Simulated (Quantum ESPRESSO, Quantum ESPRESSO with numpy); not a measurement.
# Cd2SeS: band edges against volume, part 3 of 3

How do the gap and the masses of Cd2SeS follow its volume? The cell was relaxed beforehand at this level; its volume lies 5.5 % under that of the starting entry.

Quantum ESPRESSO 7.5; DFT PBEsol, scalar-relativistic, plane waves, GBRV ultrasoft pseudopotentials.

So far, gap (eV): step 4 (band edges, V/V0 = 1) 0.634; step 8 (cell volume +2.0 %) 0.593; step 10 (cell volume -4.0 %) 0.708; step 12 (cell volume +4.0 %) 0.560; step 14 (cell volume -6.0 %) 0.746.

## (16) Band edges, V/V0 = 1.06

Contents of bands.in:

```
 &control
  verbosity = 'high'
    calculation='bands',
    prefix='x',
    outdir='./tmp',
    pseudo_dir='./pseudo',
 /
 &system
  nbnd = 28
    ibrav=0,
    nat=4,
    ntyp=3,
    ecutwfc=40.0,
    ecutrho=240.0,
    occupations='smearing',
    smearing='gaussian',
    degauss=0.001,
 /
 &electrons
  diago_full_acc = .true.
  diago_thr_init = 1.0d-9
    conv_thr=1.0d-10,
    mixing_beta=0.7,
    electron_maxstep=100,
 /
  ATOMIC_SPECIES
 Cd    112.4140  Cd.upf
 Se     78.9710  Se.upf
 S      32.0600  S.upf
CELL_PARAMETERS angstrom
     4.298423532    0.000000000    0.000000000
    -2.149211765    3.722543975    0.000000000
     0.000000000    0.000000000    7.013932574
ATOMIC_POSITIONS crystal
 Cd     0.000000000   0.000000000   0.489483757
 Cd     0.333333333   0.666666667   0.010267316
 Se     0.333333333   0.666666667   0.625864583
 S      0.000000000   0.000000000   0.122383344
K_POINTS crystal
 106
   0.000000000  0.000000000  0.000000000 1
   0.005472923 -0.002736461  0.000000000 1
   0.000000000  0.004739690  0.000000000 1
   0.000000000  0.000000000  0.008930416 1
   0.003869941  0.001416497  0.000000000 1
   0.003869941 -0.005286437  0.000000000 1
   0.003869941 -0.001934970  0.006314758 1
   0.003869941 -0.001934970 -0.006314758 1
      [... 98 more points cut here ...]
```

Launch:

```
$ OMP_NUM_THREADS=1 mpirun -n 4 pw.x -nk 4 -in bands.in > bands.out
```

Log:

```text
[banner, memory and clock lines left out]
Program PWSCF v.7.5

     Atomic positions and unit cell read from directory:
     ./tmp/x.save/
     Atomic positions from file used, from input discarded

     Message from routine setup:
     using ibrav=0 with symmetry is DISCOURAGED, use correct ibrav instead

     G-vector sticks info

     bravais-lattice index     =            0
     lattice parameter (alat)  =       8.1211  a.u.
     unit-cell volume          =     757.3685 (a.u.)^3
     number of atoms/cell      =            4
     number of atomic types    =            3
[...]
11.7746  11.9663  14.1307  14.1370

          k =-0.0000 0.0055-0.0000 (  3271 PWs)   bands (ev):

[...]
11.7746  11.9663  14.1307  14.1370

          k =-0.0000 0.0000 0.0055 (  3285 PWs)   bands (ev):

[...]
11.7738  11.9657  14.1382  14.1382

     [... levels at further points cut ...]
          k = 0.0118-0.0118-0.0118 (  3257 PWs)   bands (ev):

[...]
-2.6733  -2.5606  -2.5603  -2.3246   0.5038   3.8308   3.8390   4.5475
     4.7103   4.7377   5.3096   6.9742  10.6743  10.6873  10.9707  11.7656
    11.7765  11.9601  14.0905  14.1354

     XML data file, pseudopotentials, collected wavefunctions
```

The job ended after 56 s (4 MPI ranks of Arm Neoverse V1, shared host; peak memory 0.15 GiB; 3.7 min of CPU time).

Principal masses from central differences at 0.008 and 0.03 1/Å; none where several bands meet, where no mass tensor could be fitted or where the gap at the point is too small for a parabola; 0.04 and 0.08 1/Å away from Γ, extrapolated to zero step, since the plane-wave count jumps with k. Band extrema:

| band | point | k1 | k2 | k3 | valleys in the zone | degeneracy | E - E_VBM (eV) | direct gap there (eV) | m1 (m_e) | m2 (m_e) | m3 (m_e) | DOS mass of one valley (m_e) | conductivity mass (m_e) | non-parabolicity (1/eV) |
| --- | --- | --- | --- | --- | --- | --- | --- | --- | --- | --- | --- | --- | --- | --- |
| conduction | Γ | 0 | 0 | 0 | 1 | 1 | 0.5233 | 0.5233 | 0.0677 | 0.0677 | 0.0713 | 0.0689 | 0.0688 | 1.6 |
| valence | Γ | 0 | 0 | 0 | 1 | 2 | 0 | 0.5233 | - | - | - | - | - | - |

The gap is 0.523 eV, -111 meV against the first member of the series.

## (17) Cell, V/V0 = 0.91

The cell differs from the one that the last finished run ended in (a 4.298 → 4.084 Å, b 4.298 → 4.084 Å, c 7.014 → 6.669 Å).

Contents of relax.in:

```
 &control
    calculation='vc-relax',
    prefix='x',
    outdir='./tmp',
    pseudo_dir='./pseudo',
    tprnfor=.true.,
    tstress=.true.,
    forc_conv_thr=1.5d-04,
    etot_conv_thr=1.0d-06,
    nstep=40,
 /
 &system
    ibrav=0,
    nat=4,
    ntyp=3,
    ecutwfc=40.0,
    ecutrho=240.0,
    occupations='smearing',
    smearing='gaussian',
    degauss=0.001,
 /
 &electrons
    conv_thr=1.0d-10,
    mixing_beta=0.7,
    electron_maxstep=100,
 /
 &ions
 /
 &cell
    press_conv_thr=0.1,
    cell_dofree='shape',
 /
ATOMIC_SPECIES
 Cd    112.4140  Cd.upf
 Se     78.9710  Se.upf
 S      32.0600  S.upf
CELL_PARAMETERS angstrom
     4.084396398    0.000000000    0.000000000
    -2.042198199    3.537191040    0.000000000
     0.000000000    0.000000000    6.668985221
ATOMIC_POSITIONS crystal
 Cd     0.000000000   0.000000000   0.488819790
 Cd     0.333333333   0.666666667   0.010711320
 Se     0.333333333   0.666666667   0.626858671
 S      0.000000000   0.000000000   0.121609219
K_POINTS automatic
 9 9 4 0 0 0
```

Launch:

```
$ OMP_NUM_THREADS=1 mpirun -n 4 pw.x -nk 4 -in relax.in > relax.out
```

Log:

```text
[banner, memory and clock lines left out]
Program PWSCF v.7.5

     Message from routine setup:
     using ibrav=0 with symmetry is DISCOURAGED, use correct ibrav instead

     G-vector sticks info

     bravais-lattice index     =            0
     lattice parameter (alat)  =       7.7184  a.u.
     unit-cell volume          =     650.1937 (a.u.)^3
     number of atoms/cell      =            4
     number of atomic types    =            3
[...]
Total force =     0.000133     Total SCF correction =     0.000001

     Computing stress (Cartesian axis) and pressure

     negative rho (up, down):  4.362E-02 0.000E+00
          total   stress  (Ry/bohr**3)                   (kbar)     P=       64.33
[...]
0.00000000   0.00043685   0.00000000            0.00       64.26        0.00
  -0.00000000   0.00000000   0.00043827           -0.00        0.00       64.47

     XML data file, charge density, pseudopotentials, collected wavefunctions
[key lines of the parts left out:]
!    total energy              =    -296.44235258 Ry
the Fermi energy is     7.3980 ev
convergence has been achieved in  14 iterations
```

Run time: 3.3 min. Hardware: 4 MPI ranks; peak memory 0.15 GiB.

The pressure is 6.43 GPa.

## (18) Band edges, V/V0 = 0.91

Contents of bands.in:

```
 &control
  verbosity = 'high'
    calculation='bands',
    prefix='x',
    outdir='./tmp',
    pseudo_dir='./pseudo',
 /
 &system
  nbnd = 28
    ibrav=0,
    nat=4,
    ntyp=3,
    ecutwfc=40.0,
    ecutrho=240.0,
    occupations='smearing',
    smearing='gaussian',
    degauss=0.001,
 /
 &electrons
  diago_full_acc = .true.
  diago_thr_init = 1.0d-9
    conv_thr=1.0d-10,
    mixing_beta=0.7,
    electron_maxstep=100,
 /
  ATOMIC_SPECIES
 Cd    112.4140  Cd.upf
 Se     78.9710  Se.upf
 S      32.0600  S.upf
CELL_PARAMETERS angstrom
     4.079993306    0.000000000    0.000000000
    -2.039996653    3.533377850    0.000000000
     0.000000000    0.000000000    6.683387207
ATOMIC_POSITIONS crystal
 Cd     0.000000000   0.000000000   0.487140558
 Cd     0.333333333   0.666666667   0.011463846
 Se     0.333333333   0.666666667   0.628746829
 S      0.000000000   0.000000000   0.120647767
K_POINTS crystal
 106
   0.000000000  0.000000000  0.000000000 1
   0.005194809 -0.002597404  0.000000000 1
   0.000000000  0.004498836  0.000000000 1
   0.000000000  0.000000000  0.008509553 1
   0.003673285  0.001344515  0.000000000 1
   0.003673285 -0.005017800  0.000000000 1
   0.003673285 -0.001836642  0.006017163 1
   0.003673285 -0.001836642 -0.006017163 1
      [... 98 more points cut here ...]
```

Launch:

```
$ OMP_NUM_THREADS=1 mpirun -n 4 pw.x -nk 4 -in bands.in > bands.out
```

Log:

```text
[banner, memory and clock lines left out]
Program PWSCF v.7.5

     Atomic positions and unit cell read from directory:
     ./tmp/x.save/
     Atomic positions from file used, from input discarded

     Message from routine setup:
     using ibrav=0 with symmetry is DISCOURAGED, use correct ibrav instead

     G-vector sticks info

     bravais-lattice index     =            0
     lattice parameter (alat)  =       7.7184  a.u.
     unit-cell volume          =     650.1937 (a.u.)^3
     number of atoms/cell      =            4
     number of atomic types    =            3
[...]
13.8848  14.4300  16.2033  16.2076

          k =-0.0000 0.0052-0.0000 (  2779 PWs)   bands (ev):

[...]
13.8848  14.4300  16.2033  16.2076

          k =-0.0000 0.0000 0.0052 (  2779 PWs)   bands (ev):

[...]
13.8839  14.4295  16.2087  16.2087

     [... levels at further points cut ...]
          k = 0.0113-0.0113-0.0113 (  2779 PWs)   bands (ev):

[...]
-1.1239  -0.9739  -0.9734  -0.6370   1.4989   5.5661   5.5744   6.4635
     6.7012   6.7234   7.5606   9.1459  12.6030  12.6167  12.8844  13.8756
    13.8867  14.4225  16.1705  16.2060

     XML data file, pseudopotentials, collected wavefunctions
```

The job ended after 35 s (4 MPI ranks; peak memory 0.15 GiB).

Principal masses from central differences at 0.008 and 0.03 1/Å; none where several bands meet, where no mass tensor could be fitted or where the gap at the point is too small for a parabola; 0.04 and 0.08 1/Å away from Γ, extrapolated to zero step, since the plane-wave count jumps with k. Band extrema:

| band | point | k1 | k2 | k3 | valleys in the zone | degeneracy | E - E_VBM (eV) | direct gap there (eV) | m1 (m_e) | m2 (m_e) | m3 (m_e) | DOS mass of one valley (m_e) | conductivity mass (m_e) | non-parabolicity (1/eV) |
| --- | --- | --- | --- | --- | --- | --- | --- | --- | --- | --- | --- | --- | --- | --- |
| conduction | Γ | 0 | 0 | 0 | 1 | 1 | 0.7993 | 0.7993 | 0.0929 | 0.0929 | 0.094 | 0.0933 | 0.0933 | 1.1 |
| valence | Γ | 0 | 0 | 0 | 1 | 2 | 0 | 0.7993 | - | - | - | - | - | - |

The gap is 0.799 eV, +165 meV against the first member of the series.

## (19) Cell, V/V0 = 0.88

The cell differs from the one that the last finished run ended in (a 4.080 → 4.039 Å, b 4.080 → 4.039 Å, c 6.683 → 6.595 Å).

Changes to relax.in since step 17:

```diff
@@ -37,5 +37,5 @@
 CELL_PARAMETERS angstrom
-     4.084396398    0.000000000    0.000000000
-    -2.042198199    3.537191040    0.000000000
-     0.000000000    0.000000000    6.668985221
+     4.039010459    0.000000000    0.000000000
+    -2.019505229    3.497885664    0.000000000
+     0.000000000    0.000000000    6.594879251
 ATOMIC_POSITIONS crystal
```

Launch:

```
$ OMP_NUM_THREADS=1 mpirun -n 4 pw.x -nk 4 -in relax.in > relax.out
```

Log:

```text
[banner, memory and clock lines left out]
Program PWSCF v.7.5

     Message from routine setup:
     using ibrav=0 with symmetry is DISCOURAGED, use correct ibrav instead

     G-vector sticks info

     bravais-lattice index     =            0
     lattice parameter (alat)  =       7.6326  a.u.
     unit-cell volume          =     628.7587 (a.u.)^3
     number of atoms/cell      =            4
     number of atomic types    =            3
[...]
Total force =     0.000105     Total SCF correction =     0.000001

     Computing stress (Cartesian axis) and pressure

     negative rho (up, down):  4.304E-02 0.000E+00
          total   stress  (Ry/bohr**3)                   (kbar)     P=       94.78
[...]
0.00000000   0.00064374   0.00000000            0.00       94.70        0.00
   0.00000000   0.00000000   0.00064546            0.00        0.00       94.95

     XML data file, charge density, pseudopotentials, collected wavefunctions
[key lines of the parts left out:]
!    total energy              =    -296.43047791 Ry
the Fermi energy is     7.8373 ev
convergence has been achieved in  14 iterations
```

It took 3.5 min on 4 MPI ranks; peak memory 0.15 GiB; 14 min of CPU time.

The pressure is 9.48 GPa.

## (20) Band edges, V/V0 = 0.88

Contents of bands.in:

```
 &control
  verbosity = 'high'
    calculation='bands',
    prefix='x',
    outdir='./tmp',
    pseudo_dir='./pseudo',
 /
 &system
  nbnd = 28
    ibrav=0,
    nat=4,
    ntyp=3,
    ecutwfc=40.0,
    ecutrho=240.0,
    occupations='smearing',
    smearing='gaussian',
    degauss=0.001,
 /
 &electrons
  diago_full_acc = .true.
  diago_thr_init = 1.0d-9
    conv_thr=1.0d-10,
    mixing_beta=0.7,
    electron_maxstep=100,
 /
  ATOMIC_SPECIES
 Cd    112.4140  Cd.upf
 Se     78.9710  Se.upf
 S      32.0600  S.upf
CELL_PARAMETERS angstrom
     4.030986427    0.000000000    0.000000000
    -2.015493213    3.490936648    0.000000000
     0.000000000    0.000000000    6.621160756
ATOMIC_POSITIONS crystal
 Cd     0.000000000   0.000000000   0.486300201
 Cd     0.333333333   0.666666667   0.011493889
 Se     0.333333333   0.666666667   0.629660429
 S      0.000000000   0.000000000   0.120544481
K_POINTS crystal
 106
   0.000000000  0.000000000  0.000000000 1
   0.005132411 -0.002566206  0.000000000 1
   0.000000000  0.004444799  0.000000000 1
   0.000000000  0.000000000  0.008430324 1
   0.003629163  0.001328366  0.000000000 1
   0.003629163 -0.004957529  0.000000000 1
   0.003629163 -0.001814581  0.005961139 1
   0.003629163 -0.001814581 -0.005961139 1
      [... 98 more points cut here ...]
```

Launch:

```
$ OMP_NUM_THREADS=1 mpirun -n 4 pw.x -nk 4 -in bands.in > bands.out
```

Log:

```text
[banner, memory and clock lines left out]
Program PWSCF v.7.5

     Atomic positions and unit cell read from directory:
     ./tmp/x.save/
     Atomic positions from file used, from input discarded

     Message from routine setup:
     using ibrav=0 with symmetry is DISCOURAGED, use correct ibrav instead

     G-vector sticks info

     bravais-lattice index     =            0
     lattice parameter (alat)  =       7.6326  a.u.
     unit-cell volume          =     628.7587 (a.u.)^3
     number of atoms/cell      =            4
     number of atomic types    =            3
[...]
14.3950  15.0007  16.7049  16.7090

          k = 0.0000 0.0051 0.0000 (  2731 PWs)   bands (ev):

[...]
14.3950  15.0007  16.7049  16.7090

          k =-0.0000-0.0000 0.0051 (  2719 PWs)   bands (ev):

[...]
14.3941  15.0003  16.7102  16.7102

     [... levels at further points cut ...]
          k = 0.0111-0.0111-0.0111 (  2720 PWs)   bands (ev):

[...]
-0.7668  -0.6049  -0.6044  -0.2483   1.7344   5.9977   6.0061   6.9291
     7.1929   7.2143   8.1020   9.6830  13.0717  13.0857  13.3215  14.3857
    14.3969  14.9930  16.6729  16.7075

     XML data file, pseudopotentials, collected wavefunctions
```

Run time: 34 s. Hardware: 4 MPI ranks; peak memory 0.15 GiB; 2.3 min of CPU time.

Principal masses from central differences at 0.008 and 0.03 1/Å; none where several bands meet, where no mass tensor could be fitted or where the gap at the point is too small for a parabola; 0.04 and 0.08 1/Å away from Γ, extrapolated to zero step, since the plane-wave count jumps with k. Band extrema:

| band | point | k1 | k2 | k3 | valleys in the zone | degeneracy | E - E_VBM (eV) | direct gap there (eV) | m1 (m_e) | m2 (m_e) | m3 (m_e) | DOS mass of one valley (m_e) | conductivity mass (m_e) | non-parabolicity (1/eV) |
| --- | --- | --- | --- | --- | --- | --- | --- | --- | --- | --- | --- | --- | --- | --- |
| conduction | Γ | 0 | 0 | 0 | 1 | 1 | 0.8512 | 0.8512 | 0.0978 | 0.0978 | 0.0983 | 0.0979 | 0.0979 | 1 |
| valence | Γ | 0 | 0 | 0 | 1 | 2 | 0 | 0.8512 | - | - | - | - | - | - |

The gap is 0.851 eV, +217 meV against the first member of the series.

## (21) The series

This step: DFT PBEsol, scalar-relativistic, plane waves, GBRV ultrasoft pseudopotentials (Quantum ESPRESSO with numpy post-processing).

Volume imposed, shape and ions relaxed. Series, by row:

| V/V0 | strain of the first free axis | strain of the second free axis | pressure (GPa) | volume (Å³/atom) | gap (eV) | VBM | CBM | electron conductivity mass (m_e) | hole conductivity mass (m_e) |
| --- | --- | --- | --- | --- | --- | --- | --- | --- | --- |
| 0.88 | - | - | 9.48 | 23.29 | 0.8512 | Γ | Γ | 0.0979 | 0.901 |
| 0.91 | - | - | 6.43 | 24.09 | 0.7993 | Γ | Γ | 0.0933 | 0.931 |
| 0.94 | - | - | 3.87 | 24.88 | 0.7455 | Γ | Γ | 0.0885 | 0.964 |
| 0.96 | - | - | 2.38 | 25.41 | 0.7081 | Γ | Γ | 0.0853 | 0.986 |
| 0.98 | - | - | 1.06 | 25.94 | 0.6721 | Γ | Γ | 0.082 | 1.01 |
| 1 | - | - | -0.13 | 26.47 | 0.6339 | Γ | Γ | 0.0788 | 1.04 |
| 1.02 | - | - | -1.19 | 27 | 0.5927 | Γ | Γ | 0.0753 | 1.07 |
| 1.04 | - | - | -2.13 | 27.53 | 0.5597 | Γ | Γ | 0.0722 | 1.08 |
| 1.06 | - | - | -2.98 | 28.06 | 0.5233 | Γ | Γ | 0.0688 | 1.1 |

## (22) What came out

| Property | Result |
| --- | --- |
| V/V0 = 0.88 | gap 0.851 eV, electron conductivity mass 0.0979 mₑ, pressure 9.5 GPa |
| V/V0 = 0.91 | gap 0.799 eV, electron conductivity mass 0.0933 mₑ, pressure 6.4 GPa |
| V/V0 = 0.94 | gap 0.746 eV, electron conductivity mass 0.0885 mₑ, pressure 3.9 GPa |
| V/V0 = 0.96 | gap 0.708 eV, electron conductivity mass 0.0853 mₑ, pressure 2.4 GPa |
| V/V0 = 0.98 | gap 0.672 eV, electron conductivity mass 0.082 mₑ, pressure 1.1 GPa |
| V/V0 = 1 | gap 0.634 eV, electron conductivity mass 0.0788 mₑ, pressure -0.1 GPa |
| V/V0 = 1.02 | gap 0.593 eV, electron conductivity mass 0.0753 mₑ, pressure -1.2 GPa |
| V/V0 = 1.04 | gap 0.560 eV, electron conductivity mass 0.0722 mₑ, pressure -2.1 GPa |
| V/V0 = 1.06 | gap 0.523 eV, electron conductivity mass 0.0688 mₑ, pressure -3.0 GPa |

**Reading.** A parabola through the 5 volumes nearest rest with the conduction minimum at Γ gives dE_g/dlnV = -1.88 eV at V/V0 = 1, and the pressures give a bulk modulus of 56 GPa there, so the gap moves by 33 meV/GPa. The structure type is kept, and no dislocations or phase changes relieve the strain. Masses in the series are curvatures where the edge is a single band and thermal averages where it is degenerate or crowded, so they are not all alike in kind. Semilocal functionals usually give gaps that are too small, and light masses that are too light along with them. Spin–orbit coupling is left out, which can shift and split bands of the heavier elements.

[Launcher and loader lines and one remark on files are left out of these logs.]

[Logs are printed without paths, hosts, clocks, repeated set-up lines and the standing remarks that a program may print on its own settings, such as how far it seeks lower states.]

[Hosts, paths, dates, database ids (printed as entryN), source tags and the programs' standing remarks are cut or masked in the printed files.]
